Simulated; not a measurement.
## The substitutional impurity W_Al in Al2O3 (R-3c) at charge +1

Wanted: the geometry of W_Al at charge +1 in Al2O3 (R-3c), and the states that it brings. We take a cell of 80 host atoms with 1 Al taken out and 1 W put in.

Program: an electronic-structure code. Level of theory: plane-wave PAW DFT, PBEsol; relaxation and single points of a defect supercell at fixed charge in a uniform background. Results are calculated unless marked as measured.

## (1) The structure

The cell holds 80 atoms: 31 Al, 1 W and 48 O. Its edges and angles: a = 10.278 Å, b = 10.278 Å, c = 10.278 Å, α = 55.3°, β = 55.3°, γ = 55.3°. It derives from Al2O3 (space group R-3c). Nearest the centre at fractional (0.426, 0.426, 0.426): W2 at 0.00 Å, O49 at 1.86 Å, O20 at 1.86 Å, O26 at 1.86 Å, O47 at 1.97 Å, O25 at 1.97 Å, O18 at 1.97 Å, Al1 at 2.66 Å. The cell carries charge +1.

Known beforehand: the electronic dielectric constant, (3.29, 3.29, 3.26), and the static one, (9.66, 9.66, 11.75), from a response run on this crystal (DFPT, PBEsol) at that run's own cell.

The cell's shortest repeat is 9.5 Å.

## (2) Relaxing the atoms, PBEsol

Each atom starts 0.05 Å or so off its site in a random direction: a symmetric start keeps its symmetry, and would miss off-centre moves and Jahn–Teller distortions. Forces are taken at one point at (¼, ¼, ¼). The cell holds 1 electron fewer than the neutral one, with a uniform background that keeps it neutral on the whole.

A first try with fixed occupations did not converge (60 cycles in all, 31 s). This run has a Fermi–Dirac width of 0.01 eV.

Input file qp1.relax_smeared/input.yaml:

```yaml
crystal:
  lattice:
    - [4.77330533, 2.75586912, 8.67524507]
    - [-4.77330533, 2.75586912, 8.67524507]
    - [0.0, -5.51173823, 8.67524507]
  atoms:
    - { symbol: Al, position: [0.3239766, 0.3239766, 0.3239766] }
    - { symbol: W, position: [0.4260234, 0.4260234, 0.4260234] }
    - { symbol: Al, position: [0.0739766, 0.0739766, 0.0739766] }
    - { symbol: Al, position: [0.1760234, 0.1760234, 0.1760234] }
    - { symbol: O, position: [0.22208415, 0.02791585, 0.375] }
    - { symbol: O, position: [0.47208415, 0.125, 0.27791585] }
    - { symbol: O, position: [0.02791585, 0.375, 0.22208415] }
    - { symbol: O, position: [0.375, 0.22208415, 0.02791585] }
    - { symbol: O, position: [0.125, 0.27791585, 0.47208415] }
    - { symbol: O, position: [0.27791585, 0.47208415, 0.125] }
    - { symbol: Al, position: [0.3239766, 0.3239766, 0.8239766] }
    - { symbol: Al, position: [0.4260234, 0.4260234, 0.9260234] }
    - { symbol: Al, position: [0.0739766, 0.0739766, 0.5739766] }
    - { symbol: Al, position: [0.1760234, 0.1760234, 0.6760234] }
    - { symbol: O, position: [0.22208415, 0.02791585, 0.875] }
    - { symbol: O, position: [0.47208415, 0.125, 0.77791585] }
    - { symbol: O, position: [0.02791585, 0.375, 0.72208415] }
    - { symbol: O, position: [0.375, 0.22208415, 0.52791585] }
    - { symbol: O, position: [0.125, 0.27791585, 0.97208415] }
    - { symbol: O, position: [0.27791585, 0.47208415, 0.625] }
    - { symbol: Al, position: [0.3239766, 0.8239766, 0.3239766] }
    - { symbol: Al, position: [0.4260234, 0.9260234, 0.4260234] }
    - { symbol: Al, position: [0.0739766, 0.5739766, 0.0739766] }
    - { symbol: Al, position: [0.1760234, 0.6760234, 0.1760234] }
    - { symbol: O, position: [0.22208415, 0.52791585, 0.375] }
    - { symbol: O, position: [0.47208415, 0.625, 0.27791585] }
    - { symbol: O, position: [0.02791585, 0.875, 0.22208415] }
    - { symbol: O, position: [0.375, 0.72208415, 0.02791585] }
    - { symbol: O, position: [0.125, 0.77791585, 0.47208415] }
    - { symbol: O, position: [0.27791585, 0.97208415, 0.125] }
    - { symbol: Al, position: [0.3239766, 0.8239766, 0.8239766] }
    - { symbol: Al, position: [0.4260234, 0.9260234, 0.9260234] }
    - { symbol: Al, position: [0.0739766, 0.5739766, 0.5739766] }
    - { symbol: Al, position: [0.1760234, 0.6760234, 0.6760234] }
    - { symbol: O, position: [0.22208415, 0.52791585, 0.875] }
    - { symbol: O, position: [0.47208415, 0.625, 0.77791585] }
    - { symbol: O, position: [0.02791585, 0.875, 0.72208415] }
    - { symbol: O, position: [0.375, 0.72208415, 0.52791585] }
    - { symbol: O, position: [0.125, 0.77791585, 0.97208415] }
    - { symbol: O, position: [0.27791585, 0.97208415, 0.625] }
    - { symbol: Al, position: [0.8239766, 0.3239766, 0.3239766] }
    - { symbol: Al, position: [0.9260234, 0.4260234, 0.4260234] }
    - { symbol: Al, position: [0.5739766, 0.0739766, 0.0739766] }
    - { symbol: Al, position: [0.6760234, 0.1760234, 0.1760234] }
    - { symbol: O, position: [0.72208415, 0.02791585, 0.375] }
    - { symbol: O, position: [0.97208415, 0.125, 0.27791585] }
    - { symbol: O, position: [0.52791585, 0.375, 0.22208415] }
    - { symbol: O, position: [0.875, 0.22208415, 0.02791585] }
    - { symbol: O, position: [0.625, 0.27791585, 0.47208415] }
    - { symbol: O, position: [0.77791585, 0.47208415, 0.125] }
    - { symbol: Al, position: [0.8239766, 0.3239766, 0.8239766] }
    - { symbol: Al, position: [0.9260234, 0.4260234, 0.9260234] }
    - { symbol: Al, position: [0.5739766, 0.0739766, 0.5739766] }
    - { symbol: Al, position: [0.6760234, 0.1760234, 0.6760234] }
    - { symbol: O, position: [0.72208415, 0.02791585, 0.875] }
    - { symbol: O, position: [0.97208415, 0.125, 0.77791585] }
    - { symbol: O, position: [0.52791585, 0.375, 0.72208415] }
    - { symbol: O, position: [0.875, 0.22208415, 0.52791585] }
    - { symbol: O, position: [0.625, 0.27791585, 0.97208415] }
    - { symbol: O, position: [0.77791585, 0.47208415, 0.625] }
    - { symbol: Al, position: [0.8239766, 0.8239766, 0.3239766] }
    - { symbol: Al, position: [0.9260234, 0.9260234, 0.4260234] }
    - { symbol: Al, position: [0.5739766, 0.5739766, 0.0739766] }
    - { symbol: Al, position: [0.6760234, 0.6760234, 0.1760234] }
    - { symbol: O, position: [0.72208415, 0.52791585, 0.375] }
    - { symbol: O, position: [0.97208415, 0.625, 0.27791585] }
    - { symbol: O, position: [0.52791585, 0.875, 0.22208415] }
    - { symbol: O, position: [0.875, 0.72208415, 0.02791585] }
    - { symbol: O, position: [0.625, 0.77791585, 0.47208415] }
    - { symbol: O, position: [0.77791585, 0.97208415, 0.125] }
    - { symbol: Al, position: [0.8239766, 0.8239766, 0.8239766] }
    - { symbol: Al, position: [0.9260234, 0.9260234, 0.9260234] }
    - { symbol: Al, position: [0.5739766, 0.5739766, 0.5739766] }
    - { symbol: Al, position: [0.6760234, 0.6760234, 0.6760234] }
    - { symbol: O, position: [0.72208415, 0.52791585, 0.875] }
    - { symbol: O, position: [0.97208415, 0.625, 0.77791585] }
    - { symbol: O, position: [0.52791585, 0.875, 0.72208415] }
    - { symbol: O, position: [0.875, 0.72208415, 0.52791585] }
    - { symbol: O, position: [0.625, 0.77791585, 0.97208415] }
    - { symbol: O, position: [0.77791585, 0.97208415, 0.625] }
  host:
    repeats: [2, 2, 2]
    atoms:
      - { symbol: Al, position: [0.6479532, 0.6479532, 0.6479532] }
      - { symbol: Al, position: [0.8520468, 0.8520468, 0.8520468] }
      # ... 8 more atoms of the perfect host
total_charge: 1
basis:
  ecutwfc: 420
  xc_grid: 2
hamiltonian:
  xc: pbesol
  pseudopotentials: { kind: paw, paw: { folder: soft_1 }, xc_functional: pbe }
kpoints:
  mp_grid: { grid: [1, 1, 1], shift: [0.25, 0.25, 0.25] }
scf:
  occupations: { method: fermi_dirac, width: 0.01 }
  max_iter: 60
output:
  forces: true
  charged_corrections:
    epsilon: [3.29, 3.29, 3.26]
    static_epsilon: [9.66, 9.66, 11.75]
    defect_position: [0.426023, 0.426023, 0.426023]
relax:
  f_tol: 0.02
  max_steps: 80
  random_displacement: { amplitude: 0.05, seed: 4986 }
checkpoint:
  write: "../qp1.relax_smeared.run"
  compress: false
  write_wavefunctions: true
  write_every: 100000
```

Launch:

```console
$ dft run input.yaml --threads 4 --pin off --max-ram 15073MiB --backend cpu --events-out ev --progress --plain --runs-dir out
```

Numbers of over 12 decimals in the logs are rounded to 6 here.

Log:

```text
[... repeated set-up lines and file paths are left out, and long positions are rounded to six places ...]
Engine: dft, aarch64-unknown-linux-gnu
Pseudopotentials: kind: paw
Pseudopotential: Al, paw, valence charge 3, recommended cutoff 420 eV (normal), soft_1/Al.paw
Pseudopotential: W, paw, valence charge 14, recommended cutoff 420 eV (normal), soft_1/W.paw
Pseudopotential: O, paw, valence charge 6, recommended cutoff 420 eV (normal), soft_1/O.paw
Functional definition: PBEsol
  exchange = pbesol_x
  correlation = pbesol_c
Crystal: 80 atoms, lattice volume = 684.717 Å³
Basis set: ecut = 420 eV, 13355 PW (Γ), exchange–correlation on 144×144×144 points (8 copies of the dense FFT grid, shifted against one another)
Bands: 277, of which v1, the nominal top of the filled ones, is band 197 counted from 1 (196 counted from 0)
Symmetry: 1 space group operations
k-points: 1
Non-local potential: Al, projectors of the file, l = 0: 2, l = 1: 2, l = 2: 1
Non-local potential: W, projectors of the file, l = 0: 3, l = 1: 2, l = 2: 2, l = 3: 1
Non-local potential: O, projectors of the file, l = 0: 2, l = 1: 2, l = 2: 1
PAW form: soft (Blöchl's): semilocal exchange-correlation on the pseudo side does not see the compensation charge
PAW frozen core: Al, regenerated for the run's functional, and the local potential with it (the file was generated under x = pbe(κ = 0.804, μ = 0.219515), c = pbe(β = 0.066725))
PAW frozen core: W, regenerated for the run's functional, and the local potential with it (the file was generated under x = pbe(κ = 0.804, μ = 0.219515), c = pbe(β = 0.066725))
PAW frozen core: O, regenerated for the run's functional, and the local potential with it (the file was generated under x = pbe(κ = 0.804, μ = 0.219515), c = pbe(β = 0.066725))
PAW one-centre angular grid: Al, 110 points (default); XC on 64 Gauss nodes
PAW one-centre angular grid: W, 590 points (default); XC on 64 Gauss nodes
PAW one-centre angular grid: O, 110 points (default); XC on 64 Gauss nodes
Initial density: superposition of atomic densities (chi_scale 0.1, normalization cell, long waves kept (reshape's long-wave potential 0.11 eV rms))
Initial wavefunctions: pseudopotential atomic-orbital guess
Functional: x = pbesol(κ = 0.804, μ = 0.123457), c = pbesol(β = 0.046)
SCF iter   1: F=—  HF=-53592.716659 eV  |F-HF|=—  |Δ(HF+E_count)|=         —  Δρ=1.23e-1  dr2=9.77e1  ethr=3.10e-3  ⟨swp⟩=6.0  Hψ=1165  notcnv=0  defer=51
preconditioner: auto → Resta (q_TF=auto, 2.488 Å⁻¹)  ε∞=3.4  [insulator: Δε(μ)=0.042 eV  Ē_g=17.980 eV  σ=0.010 eV  W_gap=0.78  n_scr=174 (ndim 8)  ℏωp=27.9 eV  f_vac=0.000  D(μ)=38.95/eV (n_scr^D=380)  ε∞_Penn≈3.4]
SCF iter   2: F=—  HF=-53568.400732 eV  |F-HF|=—  |Δ(HF+E_count)|=    2.43e1  Δρ=4.99e-2  dr2=1.50e1  ethr=3.10e-3  ⟨swp⟩=2.0  Hψ=516  notcnv=0  defer=74
SCF iter   3: F=—  HF=-53565.382413 eV  |F-HF|=—  |Δ(HF+E_count)|=    3.02e0  Δρ=3.21e-2  dr2=3.65e0  ethr=3.10e-3  ⟨swp⟩=3.0  Hψ=411  notcnv=0  defer=74
SCF iter   4: F=—  HF=-53564.607237 eV  |F-HF|=—  |Δ(HF+E_count)|=   7.75e-1  Δρ=2.65e-2  dr2=2.38e0  ethr=9.26e-4  ⟨swp⟩=2.0  Hψ=522  notcnv=0  defer=74
SCF iter   5: F=—  HF=-53564.621872 eV  |F-HF|=—  |Δ(HF+E_count)|=   1.46e-2  Δρ=1.69e-2  dr2=9.79e-1  ethr=6.05e-4  ⟨swp⟩=3.0  Hψ=411  notcnv=0  defer=74
SCF iter   6: F=—  HF=-53564.656849 eV  |F-HF|=—  |Δ(HF+E_count)|=   3.50e-2  Δρ=2.25e-2  dr2=1.62e0  ethr=2.49e-4  ⟨swp⟩=2.0  Hψ=406  notcnv=0  defer=74
SCF iter   7: F=—  HF=-53564.514871 eV  |F-HF|=—  |Δ(HF+E_count)|=   1.42e-1  Δρ=1.69e-2  dr2=9.44e-1  ethr=2.49e-4  ⟨swp⟩=2.0  Hψ=208  notcnv=0  defer=74
SCF iter   8: F=—  HF=-53564.517938 eV  |F-HF|=—  |Δ(HF+E_count)|=   3.07e-3  Δρ=1.84e-2  dr2=1.17e0  ethr=2.40e-4  ⟨swp⟩=2.0  Hψ=522  notcnv=0  defer=74
SCF iter   9: F=—  HF=-53564.416109 eV  |F-HF|=—  |Δ(HF+E_count)|=   1.02e-1  Δρ=1.50e-2  dr2=8.06e-1  ethr=2.40e-4  ⟨swp⟩=2.0  Hψ=204  notcnv=0  defer=74
SCF iter  10: F=—  HF=-53564.376101 eV  |F-HF|=—  |Δ(HF+E_count)|=   4.00e-2  Δρ=4.72e-3  dr2=7.42e-2  ethr=2.04e-4  ⟨swp⟩=1.0  Hψ=203  notcnv=0  defer=74
SCF iter  11: F=—  HF=-53564.393631 eV  |F-HF|=—  |Δ(HF+E_count)|=   1.75e-2  Δρ=1.30e-2  dr2=5.87e-1  ethr=1.88e-5  ⟨swp⟩=2.0  Hψ=205  notcnv=0  defer=74
SCF iter  12: F=—  HF=-53564.428821 eV  |F-HF|=—  |Δ(HF+E_count)|=   3.52e-2  Δρ=1.89e-2  dr2=1.20e0  ethr=1.88e-5  ⟨swp⟩=4.0  Hψ=409  notcnv=0  defer=74
SCF iter  13: F=—  HF=-53564.380209 eV  |F-HF|=—  |Δ(HF+E_count)|=   4.86e-2  Δρ=7.54e-3  dr2=1.97e-1  ethr=1.88e-5  ⟨swp⟩=3.0  Hψ=407  notcnv=0  defer=74
SCF iter  14: F=—  HF=-53564.373856 eV  |F-HF|=—  |Δ(HF+E_count)|=   6.35e-3  Δρ=2.24e-3  dr2=1.81e-2  ethr=1.88e-5  ⟨swp⟩=2.0  Hψ=205  notcnv=0  defer=74
SCF iter  15: F=—  HF=-53564.373480 eV  |F-HF|=—  |Δ(HF+E_count)|=   3.77e-4  Δρ=1.71e-3  dr2=1.03e-2  ethr=4.59e-6  ⟨swp⟩=1.0  Hψ=203  notcnv=0  defer=74
SCF iter  16: F=—  HF=-53564.373219 eV  |F-HF|=—  |Δ(HF+E_count)|=   2.60e-4  Δρ=6.24e-4  dr2=1.26e-3  ethr=2.61e-6  ⟨swp⟩=1.0  Hψ=203  notcnv=0  defer=74
SCF iter  17: F=—  HF=-53564.373695 eV  |F-HF|=—  |Δ(HF+E_count)|=   4.76e-4  Δρ=6.15e-4  dr2=1.26e-3  ethr=3.21e-7  ⟨swp⟩=1.0  Hψ=277  notcnv=0  defer=74
SCF iter  18: F=—  HF=-53564.373674 eV  |F-HF|=—  |Δ(HF+E_count)|=   2.13e-5  Δρ=4.17e-4  dr2=6.08e-4  ethr=3.20e-7  ⟨swp⟩=1.0  Hψ=203  notcnv=0  defer=74
SCF iter  19: F=-53564.373654 eV  HF=-53564.373659 eV  |F-HF|=4.90e-6  |Δ(HF+E_count)|=   1.50e-5  Δρ=5.67e-5  dr2=9.90e-6  ethr=2.54e-9  ⟨swp⟩=2.0  Hψ=683  notcnv=0
SCF 1 converged in 19 iterations: F = -53564.373654 eV  dr2 = 9.90e-6
  greatest PAW one-centre occupation: 0.999 electrons in one spin orbital (limit 2), on the W atom at site 1 (counted from 0), in its partial waves of l = 0
relax step   1: F+E_penalty+E_count = -53564.37365399 eV  Δ(F+E_penalty+E_count) = +0.000e0 eV  max|allowed force component| = 4.801e0 eV/Å  Δτ_max = 0.0000 Å  (19 SCF iters, dr2 threshold 1.00e-5 eV, accepted)
[... the SCF cycles and remarks between the steps are left out from here to the last step ...]
relax step   2: F+E_penalty+E_count = -53566.93239095 eV  Δ(F+E_penalty+E_count) = -2.559e0 eV  max|allowed force component| = 1.157e0 eV/Å  Δτ_max = 0.1053 Å  (15 SCF iters, dr2 threshold 1.00e-4 eV, accepted)
relax step   3: F+E_penalty+E_count = -53567.73045664 eV  Δ(F+E_penalty+E_count) = -7.981e-1 eV  max|allowed force component| = 4.694e-1 eV/Å  Δτ_max = 0.0864 Å  (17 SCF iters, dr2 threshold 8.37e-5 eV, accepted)
relax step   4: F+E_penalty+E_count = -53567.73996259 eV  Δ(F+E_penalty+E_count) = -9.506e-3 eV  max|allowed force component| = 6.250e-2 eV/Å  Δτ_max = 0.0182 Å  (11 SCF iters, dr2 threshold 1.38e-5 eV, accepted)
SCF iter   1: F=—  HF=-53567.739934 eV  |F-HF|=—  |Δ(HF+E_count)|=         —  Δρ=4.58e-4  dr2=8.04e-4  ethr=4.37e-6  ⟨swp⟩=5.0  Hψ=601  notcnv=0  defer=74
SCF iter   2: F=—  HF=-53567.740241 eV  |F-HF|=—  |Δ(HF+E_count)|=   3.07e-4  Δρ=1.86e-3  dr2=1.15e-2  ethr=2.04e-7  ⟨swp⟩=2.0  Hψ=516  notcnv=0  defer=74
SCF iter   3: F=—  HF=-53567.739877 eV  |F-HF|=—  |Δ(HF+E_count)|=   3.64e-4  Δρ=3.42e-4  dr2=4.40e-4  ethr=2.04e-7  ⟨swp⟩=2.0  Hψ=400  notcnv=0  defer=74
SCF iter   4: F=—  HF=-53567.740026 eV  |F-HF|=—  |Δ(HF+E_count)|=   1.49e-4  Δρ=1.30e-3  dr2=5.49e-3  ethr=1.12e-7  ⟨swp⟩=2.0  Hψ=402  notcnv=0  defer=74  recentre
SCF iter   5: F=—  HF=-53567.739860 eV  |F-HF|=—  |Δ(HF+E_count)|=   1.66e-4  Δρ=9.99e-5  dr2=4.79e-5  ethr=1.12e-7  ⟨swp⟩=2.0  Hψ=397  notcnv=0  defer=74
SCF iter   6: F=—  HF=-53567.740337 eV  |F-HF|=—  |Δ(HF+E_count)|=   4.77e-4  Δρ=1.23e-4  dr2=6.00e-5  ethr=1.21e-8  ⟨swp⟩=1.0  Hψ=203  notcnv=0  defer=74
SCF iter   7: F=—  HF=-53567.740334 eV  |F-HF|=—  |Δ(HF+E_count)|=   3.11e-6  Δρ=2.77e-5  dr2=7.54e-6  ethr=1.21e-8  ⟨swp⟩=1.0  Hψ=203  notcnv=0  defer=74
SCF iter   8: F=—  HF=-53567.740335 eV  |F-HF|=—  |Δ(HF+E_count)|=   1.21e-6  Δρ=1.51e-4  dr2=7.73e-5  ethr=1.91e-9  ⟨swp⟩=2.0  Hψ=204  notcnv=0  defer=74  recentre
SCF iter   9: F=—  HF=-53567.740333 eV  |F-HF|=—  |Δ(HF+E_count)|=   2.03e-6  Δρ=1.70e-5  dr2=3.71e-6  ethr=1.91e-9  ⟨swp⟩=2.0  Hψ=204  notcnv=0  defer=74
SCF iter  10: F=—  HF=-53567.740333 eV  |F-HF|=—  |Δ(HF+E_count)|=   3.73e-7  Δρ=6.88e-5  dr2=1.60e-5  ethr=9.43e-10  ⟨swp⟩=2.0  Hψ=278  notcnv=0  defer=74  recentre
SCF iter  11: F=—  HF=-53567.740333 eV  |F-HF|=—  |Δ(HF+E_count)|=   1.49e-7  Δρ=4.55e-5  dr2=7.80e-6  ethr=9.43e-10  ⟨swp⟩=2.0  Hψ=204  notcnv=0  defer=74
SCF iter  12: F=—  HF=-53567.740332 eV  |F-HF|=—  |Δ(HF+E_count)|=   4.33e-7  Δρ=8.29e-6  dr2=5.59e-7  ethr=9.43e-10  ⟨swp⟩=1.0  Hψ=203  notcnv=0  defer=74
SCF iter  13: F=—  HF=-53567.740332 eV  |F-HF|=—  |Δ(HF+E_count)|=   5.41e-8  Δρ=1.77e-5  dr2=1.19e-6  ethr=1.42e-10  ⟨swp⟩=3.0  Hψ=401  notcnv=0  defer=74
SCF iter  14: F=—  HF=-53567.740332 eV  |F-HF|=—  |Δ(HF+E_count)|=   2.08e-9  Δρ=2.10e-5  dr2=1.52e-6  ethr=1.42e-10  ⟨swp⟩=2.0  Hψ=204  notcnv=0  defer=74
SCF iter  15: F=—  HF=-53567.740332 eV  |F-HF|=—  |Δ(HF+E_count)|=   5.36e-8  Δρ=6.45e-6  dr2=1.95e-7  ethr=1.42e-10  ⟨swp⟩=1.0  Hψ=203  notcnv=0  defer=74
SCF iter  16: F=—  HF=-53567.740332 eV  |F-HF|=—  |Δ(HF+E_count)|=   9.44e-9  Δρ=5.26e-6  dr2=1.16e-7  ethr=4.96e-11  ⟨swp⟩=1.0  Hψ=203  notcnv=0  defer=74
SCF iter  17: F=-53567.740332 eV  HF=-53567.740332 eV  |F-HF|=2.54e-8  |Δ(HF+E_count)|=   9.89e-9  Δρ=2.81e-6  dr2=4.09e-8  ethr=2.54e-11  ⟨swp⟩=3.0  Hψ=593  notcnv=0
SCF 5 converged in 17 iterations: F = -53567.740332 eV  dr2 = 4.09e-8
relax step   5: F+E_penalty+E_count = -53567.74033207 eV  Δ(F+E_penalty+E_count) = -3.695e-4 eV  max|allowed force component| = 6.845e-3 eV/Å  Δτ_max = 0.0032 Å  (17 SCF iters, accepted)
NSCF: frozen V_eff on 1 k-points
the band table was solved once a step of the walk had ended and its energy, with any forces and stress, was formed, with the checks that follow a solve (1328 applications of the Hamiltonian). They found nothing against the state; [...]
SCF converged after 17 iterations
Free energy (F): -53567.740332 eV
Harris-Foulkes:  -53567.740332 eV  (|F-HF|=2.54e-8)
Internal energy: -53567.705005 eV  (E = F + TS)
E sigma→0 (E₀):  -53567.722669 eV
Entropy (-TS):   -0.035327 eV (-0.442 meV/atom)
Fermi energy:    11.699051 eV
--- Per-component energies (eV) ---
  E_band       = 291.597833
  E_kinetic    = 9481.268570
  E_local      = -16938.085184  (includes V_loc(G=0)·N_el)
  E_nonlocal   = 2795.885438
  E_hartree    = 6470.548021
  E_xc         = -4897.677089
  E_vxc        = -5602.042415  (∫ρ·V_xc dr)
  E_paw        = -30173.577358  (= ΣΔE_a)
  E_vpaw       = -2386.563448  (= ΣTr[D̂ρ^β])
  E_aug_tail   = 0.038207  (compensation charges beyond the density's cutoff)
  E_ewald      = -20308.614597
  E_core_change = 2.508989  (= ΣΔE_core)
  E_smearing   = -0.035327  (= −TS)
  E_closure    = -0.000000  (closes the sum)
  E_deformation_potential = 18.899286  (in the stress; not in F)
  Σ components = -53567.740332   (vs F -53567.740332, Δ=0.00e0)
--- Forces (eV/Å), atoms counted from 1 ---
  atom   1  Al    -0.00029991    -0.00061737    -0.00509705
  atom   2  W      0.00154610    -0.00229789     0.00373878
  [... 15 atoms left out ...]
  atom  18  O      0.00285861    -0.00399145     0.00015612
  [... 1 atom left out ...]
  atom  20  O     -0.00056235     0.00063519    -0.00158698
  [... 4 atoms left out ...]
  atom  25  O     -0.00489962     0.00131144    -0.00060048
  atom  26  O     -0.00049384     0.00434262     0.00072339
  [... 20 atoms left out ...]
  atom  47  O      0.00072590     0.00193332     0.00100258
  [... 1 atom left out ...]
  atom  49  O      0.00369027    -0.00060166     0.00030374
  [... 3 atoms left out ...]
  atom  53  Al    -0.00489575     0.00261678     0.00075199
  [... 9 atoms left out ...]
  atom  63  Al    -0.00077912    -0.00450673     0.00124670
  [... 17 atoms left out ...]
  max |Σ_I F_I| component: 1.48e-5 eV/Å
--- Charged-cell corrections in eV (Makov–Payne, q = +1.000 e, ε = [9.660, 9.660, 11.750]) ---
  F (periodic)     = -53567.740332  (uncorrected; the corrections below are reported, never added to it)
  E_corr1          = +0.228800  (monopole, q²α_M/2ε̄L, of the cell on which ε is isotropic)
  F Makov-Payne    = -53567.511532  (F + E_corr1; no measured alignment; for a localised charge, not one spread in a band: unchecked)
  no potential alignment in this run, which stands beside a crystal: run the host's input off dft write-host-input, and read the two finished runs by dft place-levels (neither reads a slab, a wire or a sheet, whose cell leaves a vacuum)
--- Band table (eV) ---
  k-point 0: bands = ["-64.1874", "-28.6842", "-28.5471", "-28.5443", [... 269 left out ...] "20.6699", "20.7912", "20.8919", "20.8976"]
--- Relaxed structure (5 steps of the walk, 5 accepted, 0 SCFs on fresh bases) ---
  F+E_penalty+E_count = -53567.74033207 eV   max|allowed force component| = 6.845e-3 eV/Å
  atoms:
    - { symbol: Al, position: [0.320640, 0.319319, 0.320486] }
    - { symbol: W, position: [0.426333, 0.425073, 0.426194] }
    [... 15 atoms left out ...]
    - { symbol: O, position: [0.377438, 0.212240, 0.530310] }
    [... 1 atom left out ...]
    - { symbol: O, position: [0.270288, 0.471538, 0.637945] }
    [... 4 atoms left out ...]
    - { symbol: O, position: [0.213509, 0.529136, 0.377336] }
    - { symbol: O, position: [0.472791, 0.636738, 0.270222] }
    [... 20 atoms left out ...]
    - { symbol: O, position: [0.530465, 0.376136, 0.213357] }
    [... 1 atom left out ...]
    - { symbol: O, position: [0.638007, 0.269034, 0.472715] }
    [... 3 atoms left out ...]
    - { symbol: Al, position: [0.579342, 0.063529, 0.579009] }
    [... 9 atoms left out ...]
    - { symbol: Al, position: [0.579138, 0.578026, 0.064698] }
    [... 17 atoms left out ...]
```

Run time: 74 s. Hardware: 4 threads of Arm Neoverse V1, shared host; peak memory 1.4 GiB; 4.6 min of CPU time.

(Continued in part 2 of 2.)

[Logs are printed without paths, hosts, clocks, repeated set-up lines and the standing remarks that a program may print on its own settings, such as how far it seeks lower states.]

[Hosts, paths, dates, database ids (printed as entryN), source tags and the programs' standing remarks are cut or masked in the printed files.]

[A defect's name tells the site on which it was built; relaxed atoms can leave that site.]

[For some hosts the program warned that the k-mesh of the response run may be too coarse for force constants and the static dielectric constant; such warnings are not shown here.]
